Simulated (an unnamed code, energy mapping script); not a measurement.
# LaCrAsO: J from the energies of magnetic orders

Aim: the exchange couplings of LaCrAsO from the energies of a few collinear orders, and the ordering temperature that they give.

Calculated with the unnamed code; LDA; plane waves, collinear spin, no spin–orbit coupling.

In doubt: warnings of the run leave room for a lower electronic state (steps 2, 4, 5, 6), so energies may not be the lowest and differences between runs may mislead.

**1. Set-up**

Symmetry: P4/nmm, No. 129, tetragonal system. Conventional cell: a = 4.041 Å, b = 4.041 Å, c = 8.986 Å, α = 90.00°, β = 90.00°, γ = 90.00°. Nearest to La lie 4 O at 2.36 Å. Cr has 4 As at 2.49 Å nearest. As has 4 Cr at 2.49 Å nearest. Nearest to O lie 4 La at 2.36 Å. Farther neighbours and most contacts between anions are not listed.

No correction acts on the open shell here, which makes this the cheap baseline.

**2. Parallel start in cell A (8 atoms)**

The parallel order is the zero of energy for this cell and mesh.

The input, input.yaml:

```yaml
crystal:
  lattice:
    - [4.0412, 0.0, 0.0]
    - [0.0, 4.0412, 0.0]
    - [0.0, 0.0, 8.9863]
  atoms:
    - { symbol: La, position: [0.5, 0.0, 0.1365] }
    - { symbol: La, position: [0.0, 0.5, 0.8635] }
    - { symbol: Cr, position: [0.0, 0.0, 0.5], spin: 2.5 }
    - { symbol: Cr, position: [0.5, 0.5, 0.5], spin: 2.5 }
    - { symbol: As, position: [0.5, 0.0, 0.6625] }
    - { symbol: As, position: [0.0, 0.5, 0.3375] }
    - { symbol: O, position: [0.0, 0.0, 0.0] }
    - { symbol: O, position: [0.5, 0.5, 0.0] }
magnetization:
  spin_polarized: true
kpoints:
  mp_grid: { grid: [8, 8, 4] }
hamiltonian:
  xc: lda
scf:
  occupations: { method: fermi_dirac, width: 0.1 }
output:
  eigenvalues: true
```

Launch:

```bash
dft run input.yaml --threads 4 --pin off --max-ram 14336MiB --backend cpu --events-out ev --progress --plain --runs-dir out
```

Numbers of over 12 decimals in the logs are rounded to 6 here.

What it wrote:

```text
Engine: dft, aarch64-unknown-linux-gnu
Pseudopotentials: kind: paw
Pseudopotential: La, paw, valence charge 11, recommended cutoff 420 eV (normal), La.paw
Pseudopotential: Cr, paw, valence charge 14, recommended cutoff 420 eV (normal), Cr.paw
Pseudopotential: As, paw, valence charge 15, recommended cutoff 420 eV (normal), As.paw
Pseudopotential: O, paw, valence charge 6, recommended cutoff 420 eV (normal), O.paw
Functional definition: SPW92
  exchange = slater_x
  correlation = pw_c
Crystal: 8 atoms, lattice volume = 146.758 Å³
Basis set: ecut = 420 eV, 2887 PW (Γ)
Bands: 59, of which v1, the nominal top of the filled ones, is band 46 counted from 1 (45 counted from 0)
Symmetry: 16 space group operations
Space group: P4/nmm (ITA 129), of the structure as read, at distance tolerance 5.3e-5 Å
Magnetic group: BNS 129.411 (UNI 1071), of the structure as read, at distance tolerance 5.3e-5 Å
k-points: 45 of 256
Non-local potential: La, projectors of the file, l = 0: 3, l = 1: 2, l = 2: 2, l = 3: 3
Non-local potential: Cr, projectors of the file, l = 0: 3, l = 1: 2, l = 2: 3, l = 3: 1
Non-local potential: As, projectors of the file, l = 0: 2, l = 1: 2, l = 2: 3, l = 3: 1
Non-local potential: O, projectors of the file, l = 0: 2, l = 1: 2, l = 2: 1
PAW form: soft (Blöchl's): semilocal exchange-correlation on the pseudo side does not see the compensation charge
PAW frozen core: La, regenerated for the run's functional, and the local potential with it (the file was generated under x = pbe(κ = 0.804, μ = 0.219515), c = pbe(β = 0.066725))
PAW frozen core: Cr, regenerated for the run's functional, and the local potential with it (the file was generated under x = pbe(κ = 0.804, μ = 0.219515), c = pbe(β = 0.066725))
PAW frozen core: As, regenerated for the run's functional, and the local potential with it (the file was generated under x = pbe(κ = 0.804, μ = 0.219515), c = pbe(β = 0.066725))
PAW frozen core: O, regenerated for the run's functional, and the local potential with it (the file was generated under x = pbe(κ = 0.804, μ = 0.219515), c = pbe(β = 0.066725))
PAW one-centre angular grid: La, 590 points (default); XC on 64 Gauss nodes
PAW one-centre angular grid: Cr, 590 points (default); XC on 64 Gauss nodes
PAW one-centre angular grid: As, 590 points (default); XC on 64 Gauss nodes
PAW one-centre angular grid: O, 110 points (default); XC on 64 Gauss nodes
Initial density: superposition of atomic densities (chi_scale 0.1, normalization cell, long waves 39 % of neutral atoms (reshape's long-wave potential 1.39 eV rms, cloud 2.73 Å wide))
Starting moments: Σ|m| = 5 μB on 2 of 8 sites
Initial wavefunctions: pseudopotential atomic-orbital guess
Functional: x = slater, c = lda
SCF iter   1: F=—  HF=-29471.111631 eV  |F-HF|=—  |Δ(HF+E_count)|=         —  Δρ=6.09e-2 (↑6.09e-2 ↓5.94e-2)  dr2=4.91e1  dr2_m=4.88e-1  M=3.443 μB ∫|m|=3.690 μB  β_m=0.30  ethr=3.10e-3  ⟨swp⟩=6.0  Hψ=20161  notcnv=0
Mixer restart at iter 1: flushing history
preconditioner: auto → Kerker (q_TF=auto, 2.524 Å⁻¹)  [metal: Δε(μ)=0.005 eV  Ē_g=9.028 eV  σ=0.100 eV  W_gap=0.01  n_scr=38 (ndim 8)  ℏωp=22.1 eV  f_vac=0.000  D(μ)=7.69/eV (n_scr^D=64)]
spin=Collinear: Kerker preconditioning applied to the charge; magnetization (m = ρ↑ − ρ↓) channel mixes plain (no charge-response kernel on spin).
SCF iter   2: F=—  HF=-29467.504678 eV  |F-HF|=—  |Δ(HF+E_count)|=    3.61e0  Δρ=1.98e-2 (↑1.97e-2 ↓1.98e-2)  dr2=9.73e0  dr2_m=7.72e-2  M=3.876 μB ∫|m|=4.153 μB  β_m=0.33  ethr=3.10e-3  ⟨swp⟩=4.0  Hψ=11595  notcnv=0  defer=72
SCF iter   3: F=—  HF=-29466.652261 eV  |F-HF|=—  |Δ(HF+E_count)|=   8.52e-1  Δρ=1.41e-2 (↑1.19e-2 ↓1.41e-2)  dr2=7.56e0  dr2_m=2.85e-2  M=4.079 μB ∫|m|=4.414 μB  β_m=0.47  ethr=3.10e-3  ⟨swp⟩=2.1  Hψ=7303  notcnv=0  defer=183
SCF iter   4: F=—  HF=-29465.685934 eV  |F-HF|=—  |Δ(HF+E_count)|=   9.66e-1  Δρ=7.29e-3 (↑7.06e-3 ↓7.29e-3)  dr2=3.22e0  dr2_m=1.01e-3  M=4.104 μB ∫|m|=4.532 μB  β_m=0.49  ethr=3.10e-3  ⟨swp⟩=3.8  Hψ=8628  notcnv=0  defer=186
SCF iter   5: F=—  HF=-29465.261597 eV  |F-HF|=—  |Δ(HF+E_count)|=   4.24e-1  Δρ=6.24e-3 (↑6.24e-3 ↓5.85e-3)  dr2=1.05e0  dr2_m=7.75e-3  M=4.209 μB ∫|m|=4.703 μB  β_m=0.63  ethr=3.10e-3  ⟨swp⟩=3.5  Hψ=8960  notcnv=0  defer=167
SCF iter   6: F=—  HF=-29465.110176 eV  |F-HF|=—  |Δ(HF+E_count)|=   1.51e-1  Δρ=5.65e-3 (↑5.65e-3 ↓3.20e-3)  dr2=1.91e-1  dr2_m=1.55e-2  M=4.073 μB ∫|m|=4.554 μB  β_m=0.78  ethr=1.14e-3  ⟨swp⟩=4.6  Hψ=8470  notcnv=0  defer=168
SCF iter   7: F=—  HF=-29465.068754 eV  |F-HF|=—  |Δ(HF+E_count)|=         —  Δρ=2.08e-3 (↑1.70e-3 ↓2.08e-3)  dr2=5.80e-2  dr2_m=3.71e-4  M=4.059 μB ∫|m|=4.509 μB  β_m=0.78  ethr=2.07e-4  ⟨swp⟩=5.2  Hψ=9742  notcnv=0  defer=7
Mixer restart at iter 7: flushing history
SCF iter   8: F=—  HF=-29465.068631 eV  |F-HF|=—  |Δ(HF+E_count)|=   1.23e-4  Δρ=1.57e-3 (↑1.57e-3 ↓1.53e-3)  dr2=2.79e-2  dr2_m=1.73e-4  M=4.048 μB ∫|m|=4.501 μB  β_m=0.69  ethr=6.31e-5  ⟨swp⟩=2.2  Hψ=9613  notcnv=0  defer=6
SCF iter   9: F=—  HF=-29465.063786 eV  |F-HF|=—  |Δ(HF+E_count)|=   4.84e-3  Δρ=7.01e-4 (↑7.01e-4 ↓6.51e-4)  dr2=2.31e-2  dr2_m=7.56e-6  M=4.060 μB ∫|m|=4.513 μB  β_m=0.84  ethr=3.04e-5  ⟨swp⟩=2.2  Hψ=8817  notcnv=0  defer=1
SCF iter  10: F=—  HF=-29465.061256 eV  |F-HF|=—  |Δ(HF+E_count)|=   2.53e-3  Δρ=1.28e-3 (↑1.28e-3 ↓4.76e-4)  dr2=7.26e-3  dr2_m=5.39e-4  M=4.039 μB ∫|m|=4.497 μB  β_m=0.66  ethr=2.51e-5  ⟨swp⟩=2.1  Hψ=6508  notcnv=0  defer=2
SCF iter  11: F=—  HF=-29465.059167 eV  |F-HF|=—  |Δ(HF+E_count)|=   2.09e-3  Δρ=2.39e-4 (↑2.39e-4 ↓2.28e-4)  dr2=1.67e-3  dr2_m=2.50e-5  M=4.059 μB ∫|m|=4.516 μB  β_m=0.70  ethr=7.89e-6  ⟨swp⟩=2.1  Hψ=9505  notcnv=0  defer=1
SCF iter  12: F=—  HF=-29465.058884 eV  |F-HF|=—  |Δ(HF+E_count)|=   2.83e-4  Δρ=3.71e-4 (↑3.71e-4 ↓1.07e-4)  dr2=4.46e-4  dr2_m=4.23e-5  M=4.048 μB ∫|m|=4.505 μB  β_m=0.69  ethr=1.82e-6  ⟨swp⟩=2.1  Hψ=6603  notcnv=0
SCF iter  13: F=—  HF=-29465.058825 eV  |F-HF|=—  |Δ(HF+E_count)|=   5.89e-5  Δρ=9.92e-5 (↑9.60e-5 ↓9.92e-5)  dr2=4.04e-5  dr2_m=5.34e-7  M=4.052 μB ∫|m|=4.508 μB  β_m=0.64  ethr=4.84e-7  ⟨swp⟩=3.0  Hψ=10590  notcnv=0
SCF iter  14: F=—  HF=-29465.058824 eV  |F-HF|=—  |Δ(HF+E_count)|=   1.24e-6  Δρ=3.15e-5 (↑3.15e-5 ↓2.23e-5)  dr2=6.77e-6  dr2_m=8.51e-8  M=4.051 μB ∫|m|=4.507 μB  β_m=0.82  ethr=4.39e-8  ⟨swp⟩=2.0  Hψ=8968  notcnv=0
SCF iter  15: F=—  HF=-29465.058824 eV  |F-HF|=—  |Δ(HF+E_count)|=   6.27e-7  Δρ=8.33e-6 (↑8.33e-6 ↓8.08e-6)  dr2=8.48e-7  dr2_m=3.71e-10  M=4.051 μB ∫|m|=4.507 μB  β_m=0.91  ethr=7.35e-9  ⟨swp⟩=2.5  Hψ=7786  notcnv=0
SCF iter  16: F=—  HF=-29465.058824 eV  |F-HF|=—  |Δ(HF+E_count)|=   6.49e-8  Δρ=5.80e-6 (↑5.80e-6 ↓1.94e-6)  dr2=5.34e-8  dr2_m=1.20e-8  M=4.050 μB ∫|m|=4.507 μB  β_m=0.96  ethr=9.22e-10  ⟨swp⟩=2.0  Hψ=8741  notcnv=0
SCF iter  17: F=-29465.058824 eV  HF=-29465.058824 eV  |F-HF|=2.23e-9  |Δ(HF+E_count)|=   8.07e-9  Δρ=8.16e-7 (↑8.16e-7 ↓6.68e-7)  dr2=2.88e-9  dr2_m=3.23e-11  M=4.051 μB ∫|m|=4.507 μB  ethr=5.80e-11  ⟨swp⟩=7.5  Hψ=22641  notcnv=0
SCF 1 converged in 17 iterations: F = -29465.058824 eV  dr2 = 2.88e-9
  greatest PAW one-centre occupation: 1.000 electrons in one spin orbital (limit 2), on the Cr atom at site 3 (counted from 0), in its partial waves of l = 0
WARN: an SCF from antiferromagnetic starting moments (0.00, 0.00, -2.50, 2.50, 0.00, 0.00, 0.00, 0.00 Bohr magnetons, atom by atom) was not made, by what the run has read of turns of its moments that order reads lower: the deck asks for what bars it, or types moments that do (magnetization.spin_polarized, in the input reference, names some of the keys), or the run goes by scf.lower_state_search: light, the default, which as a rule tries one only behind a close that has lost an order of both signs, or on which an open d or half-filled 4f shell of a PAW file has lost a moment that was set nearer to Hund's than to what is left; [rest of the remark cut]
SCF converged after 17 iterations
Magnetization: 4.0506 μB (48.0253 up, 43.9747 down)
Absolute magnetization: 4.5070 μB (∫|ρ↑−ρ↓|, with the PAW one-centre terms)
Spin contamination: 0.1200 ħ² per cell (⟨S²⟩ above its minimum at these occupations)
Per-site moments (μB) at R_I (Å): [(-0.0041536, 0.975058), (-0.0041536, 0.975058), (1.882827, 1.028377), (1.882827, 1.028377), (-0.057873, 1.028377), (-0.057873, 1.028377), (0.000105076, 0.975058), (0.000105076, 0.975058)]
Free energy (F): -29465.058824 eV
Harris-Foulkes:  -29465.058824 eV  (|F-HF|=2.23e-9)
Internal energy: -29464.910560 eV  (E = F + TS)
E sigma→0 (E₀):  -29464.984692 eV
Entropy (-TS):   -0.148264 eV (-18.533 meV/atom)
Fermi energy:    12.085569 eV
--- Per-component energies (eV) ---
  E_band       = -912.872288
  E_kinetic    = 1628.024474
  E_local      = -9446.326630  (includes V_loc(G=0)·N_el)
  E_nonlocal   = -857.848747
  E_hartree    = 4501.304839
  E_xc         = -856.865107
  E_vxc        = -996.125103  (∫ρ·V_xc dr)
  E_paw        = -16577.705772  (= ΣΔE_a)
  E_vpaw       = -243.212502  (= ΣTr[D̂ρ^β])
  E_aug_tail   = 0.005558  (compensation charges beyond the density's cutoff)
  E_ewald      = -7861.219160
  E_core_change = 5.719985  (= ΣΔE_core)
  E_smearing   = -0.148264  (= −TS)
  E_closure    = 0.000000  (closes the sum)
  Σ components = -29465.058824   (vs F -29465.058824, Δ=0.00e0)
--- Band table (eV; the first three rows and the last of 90) ---
  k-point 0 ↑: bands = [... 42 lower, 9.9101, 11.1057, 11.2958, 12.2342, 12.2342, 12.2647, 12.4964, 13.2157, ... 9 higher]
  k-point 1 ↑: bands = [... 42 lower, 9.9704, 11.1504, 11.3643, 12.2380, 12.2380, 12.2640, 12.2647, 13.2156, ... 9 higher]
  k-point 2 ↑: bands = [... 42 lower, 10.0232, 11.1979, 11.4786, 12.0073, 12.2423, 12.2423, 12.2633, 13.2155, ... 9 higher]
  k-point 44 ↓: bands = [... 42 lower, 11.3045, 11.3045, 11.7050, 11.7050, 13.0544, 13.0544, 13.5641, 13.5641, ... 9 higher]
```

It took 30 s on 4 threads of Arm Neoverse V1, shared host; peak memory 0.95 GiB.

Spin moment in the sphere by atom:

| atom | spin moment in the sphere (μB) |
| --- | --- |
| La1 | 0.00 |
| La2 | 0.00 |
| Cr3 | 1.88 |
| Cr4 | 1.88 |
| As5 | -0.06 |
| As6 | -0.06 |
| O7 | 0.00 |
| O8 | 0.00 |

The run ends ferromagnetic.

**3. Compensated +− start in cell A (8 atoms)**

This order reverses 4 of the 4 neighbours at 2.86 Å, 0 of the 4 neighbours at 4.04 Å and 0 of the 4 neighbours at 5.71 Å, counted for an average magnetic atom.

input.yaml: that of step 2 with these lines changed.

```diff
@@ -9,3 +9,3 @@
     - { symbol: Cr, position: [0.0, 0.0, 0.5], spin: 2.5 }
-    - { symbol: Cr, position: [0.5, 0.5, 0.5], spin: 2.5 }
+    - { symbol: Cr, position: [0.5, 0.5, 0.5], spin: -2.5 }
     - { symbol: As, position: [0.5, 0.0, 0.6625] }
```

What it wrote:

```text
[...]
Crystal: 8 atoms, lattice volume = 146.758 Å³
Basis set: ecut = 420 eV, 2887 PW (Γ)
Bands: 59, of which v1, the nominal top of the filled ones, is band 46 counted from 1 (45 counted from 0)
Symmetry: 8 space group operations
[...]
k-points: 45 of 256 (time reversal used)
[...]
Starting moments: Σ|m| = 5 μB on 2 of 8 sites
Starting magnetic order: antiferromagnet; an inversion exchanges its spin sublattices: spin-degenerate at every k-point
[...]
SCF iter   1: F=—  HF=-29471.133396 eV  |F-HF|=—  |Δ(HF+E_count)|=         —  Δρ=5.84e-2 (↑5.84e-2 ↓5.84e-2)  dr2=4.93e1  dr2_m=1.54e-1  M=0.000 μB ∫|m|=4.138 μB  β_m=0.30  ethr=3.10e-3  ⟨swp⟩=5.8  Hψ=20228  notcnv=0  defer=2
[...]
SCF iter  19: F=-29465.258956 eV  HF=-29465.258956 eV  |F-HF|=1.43e-8  |Δ(HF+E_count)|=  6.15e-10  Δρ=1.50e-6 (↑1.50e-6 ↓1.11e-6)  dr2=1.50e-8  dr2_m=2.73e-10  M=0.000 μB ∫|m|=5.184 μB  ethr=1.37e-11  ⟨swp⟩=1.0  Hψ=15016  notcnv=0
SCF 1 converged in 19 iterations: F = -29465.258956 eV  dr2 = 1.50e-8
[...]
SCF converged after 19 iterations
an eigenvalue changed by more than its tolerance at an iteration that met the thresholds in force, so the SCF went on 2 times, its first undamped step at iteration 17: the last check found none over its tolerance
Magnetization: 0.0000 μB (46.0000 up, 46.0000 down)
Absolute magnetization: 5.1934 μB (∫|ρ↑−ρ↓|, with the PAW one-centre terms)
[...]
Per-site moments (μB) at R_I (Å): [(7.110581872231492e-8, 0.975058), (7.110581896295349e-8, 0.975058), (2.182857, 1.028377), (-2.182838, 1.028377), (7.474701056792078e-7, 1.028377), (7.474701057713905e-7, 1.028377), (-0.00800581, 0.975058), (0.00800596, 0.975058)]
Free energy (F): -29465.258956 eV
[...]
Internal energy: -29465.130247 eV  (E = F + TS)
E sigma→0 (E₀):  -29465.194601 eV
Entropy (-TS):   -0.128709 eV (-16.089 meV/atom)
Fermi energy:    11.928641 eV
[...]
--- Band table (eV; the first three rows and the last of 90) ---
  k-point 0 ↑: bands = [... 42 lower, 10.1400, 11.0322, 12.4780, 12.4852, 12.6860, 12.6860, 13.0660, 14.0082, ... 9 higher]
  k-point 1 ↑: bands = [... 42 lower, 10.1400, 11.0974, 12.2349, 12.5760, 12.6788, 12.6788, 13.0595, 13.7883, ... 9 higher]
  k-point 2 ↑: bands = [... 42 lower, 10.1860, 11.1836, 12.0231, 12.6428, 12.6716, 12.6716, 13.0556, 13.5858, ... 9 higher]
  k-point 44 ↓: bands = [... 42 lower, 10.4913, 10.4913, 10.4996, 10.9319, 11.2837, 12.7315, 12.7315, 12.9645, ... 9 higher]
```

Elapsed: 56 s, on 4 threads; peak memory 0.88 GiB.

Spin moment in the sphere by atom:

| atom | spin moment in the sphere (μB) |
| --- | --- |
| La1 | 0.00 |
| La2 | 0.00 |
| Cr3 | 2.18 |
| Cr4 | -2.18 |
| As5 | 0.00 |
| As6 | 0.00 |
| O7 | -0.01 |
| O8 | 0.01 |

The run ends antiferromagnetic, 104.95 meV a magnetic atom below the parallel order of its cell (energies taken at zero occupation width, not the printed F).

**4. Parallel start in cell B (16 atoms)**

A new cell needs its own zero of energy.

The input, input.yaml:

```yaml
crystal:
  lattice:
    - [-4.0412, 0.0, 0.0]
    - [0.0, -8.0824, 0.0]
    - [0.0, 4.0412, 8.9863]
  atoms:
    - { symbol: La, position: [0.5, 0.56825, 0.1365] }
    - { symbol: La, position: [0.5, 0.06825, 0.1365] }
    - { symbol: La, position: [0.0, 0.68175, 0.8635] }
    - { symbol: La, position: [0.0, 0.18175, 0.8635] }
    - { symbol: Cr, position: [0.0, 0.75, 0.5], spin: 2.5 }
    - { symbol: Cr, position: [0.0, 0.25, 0.5], spin: 2.5 }
    - { symbol: Cr, position: [0.5, 0.5, 0.5], spin: 2.5 }
    - { symbol: Cr, position: [0.5, 0.0, 0.5], spin: 2.5 }
    - { symbol: As, position: [0.5, 0.83125, 0.6625] }
    - { symbol: As, position: [0.5, 0.33125, 0.6625] }
    - { symbol: As, position: [0.0, 0.41875, 0.3375] }
    - { symbol: As, position: [0.0, 0.91875, 0.3375] }
    - { symbol: O, position: [0.0, 0.5, 0.0] }
    - { symbol: O, position: [0.0, 0.0, 0.0] }
    - { symbol: O, position: [0.5, 0.25, 0.0] }
    - { symbol: O, position: [0.5, 0.75, 0.0] }
magnetization:
  spin_polarized: true
kpoints:
  mp_grid: { grid: [8, 4, 4] }
hamiltonian:
  xc: lda
scf:
  occupations: { method: fermi_dirac, width: 0.1 }
output:
  eigenvalues: true
```

What it wrote:

```text
[...]
Crystal: 16 atoms, lattice volume = 293.516 Å³
Basis set: ecut = 420 eV, 5731 PW (Γ)
Bands: 117, of which v1, the nominal top of the filled ones, is band 92 counted from 1 (91 counted from 0)
Symmetry: 16 space group operations
[...]
k-points: 35 of 128
[...]
Starting moments: Σ|m| = 10 μB on 4 of 16 sites
[...]
k-point 0 ↑: bands = [... 88 lower, 11.1091, 11.1091, 11.2390, 11.2390, 11.2958, 12.2342, 12.2342, 12.2647, ... 21 higher]
  k-point 1 ↑: bands = [... 88 lower, 11.1156, 11.1504, 11.2469, 11.2469, 11.3643, 12.2380, 12.2380, 12.2640, ... 21 higher]
  k-point 2 ↑: bands = [... 88 lower, 11.1217, 11.1979, 11.2559, 11.2559, 11.4786, 12.0073, 12.2423, 12.2423, ... 21 higher]
  k-point 34 ↓: bands = [... 88 lower, 12.0580, 12.0580, 12.1106, 12.1106, 13.1587, 13.1587, 13.1919, 13.1919, ... 21 higher]
[key lines of the parts left out:]
SCF converged after 19 iterations
Magnetization: 8.1011 μB (96.0506 up, 87.9494 down)
Free energy (F): -58930.117757 eV
Fermi energy:    12.085574 eV
```

The job ended after 98 s (4 threads; peak memory 2.3 GiB; 6.5 min of CPU time).

The run ends ferromagnetic. For each magnetic atom its energy differs from the parallel run of the first cell by -0.03 meV, an error that one common reference would have brought in.

**5. Compensated +−+− start in cell B (16 atoms)**

This order reverses 2 of the 4 neighbours at 2.86 Å, 2 of the 4 neighbours at 4.04 Å and 4 of the 4 neighbours at 5.71 Å, counted for an average magnetic atom.

input.yaml: that of step 4 with these lines changed.

```diff
@@ -11,5 +11,5 @@
     - { symbol: Cr, position: [0.0, 0.75, 0.5], spin: 2.5 }
-    - { symbol: Cr, position: [0.0, 0.25, 0.5], spin: 2.5 }
+    - { symbol: Cr, position: [0.0, 0.25, 0.5], spin: -2.5 }
     - { symbol: Cr, position: [0.5, 0.5, 0.5], spin: 2.5 }
-    - { symbol: Cr, position: [0.5, 0.0, 0.5], spin: 2.5 }
+    - { symbol: Cr, position: [0.5, 0.0, 0.5], spin: -2.5 }
     - { symbol: As, position: [0.5, 0.83125, 0.6625] }
```

What it wrote:

```text
[...]
Crystal: 16 atoms, lattice volume = 293.516 Å³
Basis set: ecut = 420 eV, 5731 PW (Γ)
Bands: 117, of which v1, the nominal top of the filled ones, is band 92 counted from 1 (91 counted from 0)
Symmetry: 4 space group operations
[...]
k-points: 50 of 128
[...]
Starting moments: Σ|m| = 10 μB on 4 of 16 sites
[...]
k-point 0 ↑: bands = [... 88 lower, 11.4176, 11.6099, 11.7277, 12.2872, 12.3502, 12.6428, 12.7782, 12.8947, ... 21 higher]
  k-point 1 ↑: bands = [... 88 lower, 11.4229, 11.6072, 11.7110, 12.2453, 12.3495, 12.5370, 12.7833, 12.8874, ... 21 higher]
  k-point 2 ↑: bands = [... 88 lower, 11.4289, 11.6041, 11.6684, 12.1687, 12.3001, 12.5509, 12.7895, 12.8772, ... 21 higher]
  k-point 49 ↓: bands = [... 88 lower, 11.1140, 11.1140, 11.6119, 11.6119, 12.0667, 12.0667, 12.1972, 12.1972, ... 21 higher]
[key lines of the parts left out:]
SCF converged after 16 iterations
Magnetization: 0.0000 μB (92.0000 up, 92.0000 down)
Free energy (F): -58930.040100 eV
Fermi energy:    12.051335 eV
```

It took 92 s on 4 threads; peak memory 2.5 GiB.

The run ends antiferromagnetic, 27.37 meV a magnetic atom above the parallel order of its cell (energies taken at zero occupation width, not the printed F).

**6. Run 5 (uncompensated +++−; cell B, 16 atoms)**

This order reverses 2 of the 4 neighbours at 2.86 Å, 1 of the 4 neighbours at 4.04 Å and 2 of the 4 neighbours at 5.71 Å, counted for an average magnetic atom.

input.yaml: that of step 5 with these lines changed.

```diff
@@ -11,3 +11,3 @@
     - { symbol: Cr, position: [0.0, 0.75, 0.5], spin: 2.5 }
-    - { symbol: Cr, position: [0.0, 0.25, 0.5], spin: -2.5 }
+    - { symbol: Cr, position: [0.0, 0.25, 0.5], spin: 2.5 }
     - { symbol: Cr, position: [0.5, 0.5, 0.5], spin: 2.5 }
```

What it wrote:

```text
[...]
Crystal: 16 atoms, lattice volume = 293.516 Å³
Basis set: ecut = 420 eV, 5731 PW (Γ)
Bands: 117, of which v1, the nominal top of the filled ones, is band 92 counted from 1 (91 counted from 0)
Symmetry: 4 space group operations
[...]
k-points: 35 of 128 (time reversal used)
[...]
Starting moments: Σ|m| = 10 μB on 4 of 16 sites
[...]
k-point 0 ↑: bands = [... 88 lower, 11.1252, 11.3583, 11.3756, 11.4117, 12.2892, 12.4536, 12.4932, 12.5276, ... 21 higher]
  k-point 1 ↑: bands = [... 88 lower, 11.1693, 11.3522, 11.4031, 11.4163, 12.2352, 12.3324, 12.4541, 12.5074, ... 21 higher]
  k-point 2 ↑: bands = [... 88 lower, 11.2266, 11.3459, 11.4214, 11.4546, 12.0227, 12.3164, 12.4549, 12.4869, ... 21 higher]
  k-point 34 ↓: bands = [... 88 lower, 11.3389, 11.7374, 11.8913, 11.9449, 12.0223, 12.6351, 12.7538, 13.0538, ... 21 higher]
[key lines of the parts left out:]
SCF converged after 22 iterations
Magnetization: 3.6009 μB (93.8005 up, 90.1995 down)
Free energy (F): -58930.196689 eV
Fermi energy:    12.022113 eV
```

Wall time 14 min (4 threads); peak memory 5.6 GiB; 56 min of CPU time.

The run ends ferrimagnetic, 19.56 meV a magnetic atom below the parallel order of its cell (energies taken at zero occupation width, not the printed F).

(Continued in part 2 of 2.)

[Logs and program files are shortened in this print: banners, set-up blocks, solver, clock and traceback lines can be left out without a mark of their own.]

[Logs are printed without paths, hosts, clocks, repeated set-up lines and the standing remarks that a program may print on its own settings, such as how far it seeks lower states.]

[Hosts, paths, dates, database ids (printed as entryN), source tags and the programs' standing remarks are cut or masked in the printed files.]

[Where a cell is said to come from a database of computed structures, the database is the Materials Project.]
